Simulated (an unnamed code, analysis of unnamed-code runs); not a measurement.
# MgF2 (P4_2/mnm), nudged elastic band: F_i by the interstitialcy path (q = −1), part 2 of 5

Aim: the barrier of one jump in MgF2 (P4_2/mnm) at charge −1: F_i by the interstitialcy path. The model is a cell of 72 host atoms with 1 F put in; F is the atom that moves.

unnamed code; plane-wave PAW DFT, PBEsol; nudged elastic band between two relaxed defect structures at fixed charge in a uniform background; PAW set soft_1.

So far: Set-up; Relaxation of the start point, charge −1.

## Step 3: Relaxation of the end point, charge −1

Level of this step: plane-wave PAW DFT, PBEsol; relaxation of all atoms of a defect supercell at fixed charge in a uniform background; PAW set soft_1 (unnamed code).

The end point is relaxed in the same cell and settings, so that the two energies compare. Atoms more than 3.2 Å from the middle of the hop start where the first relaxation left them, the nearer ones on or close to their ideal places, with small random displacements.

qm1.end/input.yaml

```yaml
crystal:
  lattice:
    - [9.27873723, 0.0, 0.0]
    - [0.0, 9.27873723, 0.0]
    - [0.0, 0.0, 9.19092355]
  atoms:
    - { symbol: Mg, position: [0.23071562, 0.24865888, 0.17500719] }
    - { symbol: Mg, position: [-0.00374985, -0.00778883, -0.00447009] }
[... 3 atom lines left out ...]
    - { symbol: F, position: [0.09826869, 0.40173131, 0.16666667] }
[... 1 atom line left out ...]
    - { symbol: Mg, position: [0.0, 0.0, 0.33333333] }
[... 2 atom lines left out ...]
    - { symbol: F, position: [0.15173131, 0.15173131, 0.33333333] }
    - { symbol: F, position: [0.09826869, 0.40173131, 0.5] }
[... 13 atom lines left out ...]
    - { symbol: Mg, position: [0.0, 0.5, 0.33333333] }
[... 10 atom lines left out ...]
    - { symbol: Mg, position: [0.75, 0.25, 0.16666667] }
[... 1 atom line left out ...]
    - { symbol: F, position: [0.84826869, 0.34826869, 0.0] }
    - { symbol: F, position: [0.90173131, 0.09826869, 0.16666667] }
[... 2 atom lines left out ...]
    - { symbol: Mg, position: [0.75, 0.25, 0.5] }
[... 1 atom line left out ...]
    - { symbol: F, position: [0.75, 0.5, 0.4167] }
    - { symbol: F, position: [0.90173131, 0.09826869, 0.5] }
[... 26 atom lines left out ...]
    - { symbol: F, position: [-0.15146, 0.34854, 0.333333] }
total_charge: -1
basis:
  ecutwfc: 420
  xc_grid: 2
hamiltonian:
  xc: pbesol
  pseudopotentials: { kind: paw, paw: { folder: soft_1 }, xc_functional: pbe }
kpoints:
  mp_grid: { grid: [1, 1, 1], shift: [0.25, 0.25, 0.25] }
scf:
  occupations: { method: fixed }
  max_iter: 120
output:
  forces: true
relax:
  f_tol: 0.02
  max_steps: 70
  random_displacement: { amplitude: 0.01, seed: 5921 }
```

Run with:

```sh
$ dft run input.yaml --threads 4 --pin off --max-ram 8478MiB --backend cpu --events-out ev --progress --plain --runs-dir out
```

Numbers of over 12 decimals in the logs are rounded to 6 here.

The log of the run:

```text
[...]
Crystal: 73 atoms, lattice volume = 791.292 Å³
Basis set: ecut = 420 eV, 15483 PW (Γ), exchange–correlation on 128×128×128 points (8 copies of the dense FFT grid, shifted against one another)
Bands: 365, of which v1, the nominal top of the filled ones, is band 292 counted from 1 (291 counted from 0)
Symmetry: 1 space group operations
k-points: 1
[...]
SCF iter   1: F=—  HF=-85241.983317 eV  |F-HF|=—  |Δ(HF+E_count)|=         —  Δρ=1.16e-1  dr2=7.00e1  ethr=3.10e-3  ⟨swp⟩=5.0  Hψ=1083  notcnv=0  defer=70
[...]
SCF iter   9: F=-85217.729897 eV  HF=-85217.729895 eV  |F-HF|=2.14e-6  |Δ(HF+E_count)|=   9.29e-6  Δρ=1.62e-5  dr2=1.45e-6  ethr=1.71e-9  ⟨swp⟩=2.0  Hψ=1156  notcnv=0
SCF 1 converged in 9 iterations: F = -85217.729897 eV  dr2 = 1.45e-6
[...]
max |Σ_I F_I| component: 1.50e-4 eV/Å
--- Relaxed structure (12 steps of the walk, 9 accepted, 0 SCFs on fresh bases) ---
  F+E_penalty+E_count = -85223.36715760 eV   max|allowed force component| = 1.127e-3 eV/Å
  atoms:
    - { symbol: Mg, position: [0.248424, 0.256650, 0.169783] }
    - { symbol: Mg, position: [0.002823, -0.006616, -0.002165] }
    [... 3 atoms left out ...]
    - { symbol: F, position: [0.101732, 0.411610, 0.165537] }
    [... 4 atoms left out ...]
    - { symbol: F, position: [0.154732, 0.151393, 0.334123] }
    - { symbol: F, position: [0.092867, 0.402473, 0.501825] }
    [... 13 atoms left out ...]
    - { symbol: Mg, position: [-0.023061, 0.495252, 0.339654] }
    [... 10 atoms left out ...]
    - { symbol: Mg, position: [0.754504, 0.242426, 0.162173] }
    [... 2 atoms left out ...]
    - { symbol: F, position: [0.892305, 0.077958, 0.155671] }
    [... 2 atoms left out ...]
    - { symbol: Mg, position: [0.751133, 0.268160, 0.491255] }
    [... 1 atom left out ...]
    - { symbol: F, position: [0.749957, 0.472596, 0.402965] }
    - { symbol: F, position: [0.896754, 0.097001, 0.502990] }
    [... 26 atoms left out ...]
    - { symbol: F, position: [-0.104396, 0.295096, 0.311037] }
[key lines of the parts left out:]
SCF converged after 7 iterations
Free energy (F): -85223.367158 eV
Fermi energy:    3.381969 eV
```

Run time: 2.4 min. Hardware: 4 threads of Arm Neoverse V1, shared host; peak memory 1.5 GiB; 8.9 min of CPU time.

The steps of the relaxation:

```tsv
step	energy less that of the first step (eV)	largest force component (eV/Å)
1	0.0000	5.3618
2	-3.5351	2.2531
3	-5.3417	0.7509
4	-5.6316	0.0454
5	-5.6316	0.0454
6	-5.6349	0.0067
7	-5.6226	0.2211
8	-5.6323	0.0985
9	-5.6356	0.0107
10	-5.6365	0.0539
11	-5.6198	0.1732
12	-5.6373	0.0011
```

Relaxation steps 7, 8, 11 were tried and not accepted.

The atoms that moved most (Å, from the sites as typed, ahead of the random displacement):

```tsv
atom	dx	dy	dz	length
F73	0.437	-0.497	-0.205	0.693
F48	-0.240	-0.269	0.132	0.384
F65	-0.209	0.308	-0.079	0.381
F64	0.169	0.246	0.127	0.324
F45	0.000	-0.255	-0.126	0.284
Mg62	0.212	-0.022	0.091	0.232
F40	-0.087	-0.189	-0.101	0.231
Mg26	-0.213	-0.045	0.058	0.226
```

Neighbours of F73 at the end:

```tsv
atom	distance (Å)
Mg37	1.956
Mg26	2.022
Mg43	2.145
F45	2.292
F40	2.470
F46	2.548
F6	2.572
F47	2.618
```

Numbers from this step:

* free energy: -85223.3672 eV
* r.m.s. move of the farther half of the atoms: 0.06311 Å
* largest move from the ideal geometry of this structure, a common shift of the far atoms taken out: 0.7049 Å

The relaxation gained 5.637 eV and ended with a largest force component of 0.0011 eV/Å. The end lies 0.005 eV below the start.

(Continued in part 3 of 5.)

[Logs are printed without paths, hosts, clocks, repeated set-up lines and the standing remarks that a program may print on its own settings, such as how far it seeks lower states.]

[Hosts, paths, dates, database ids (printed as entryN), source tags and the programs' standing remarks are cut or masked in the printed files.]
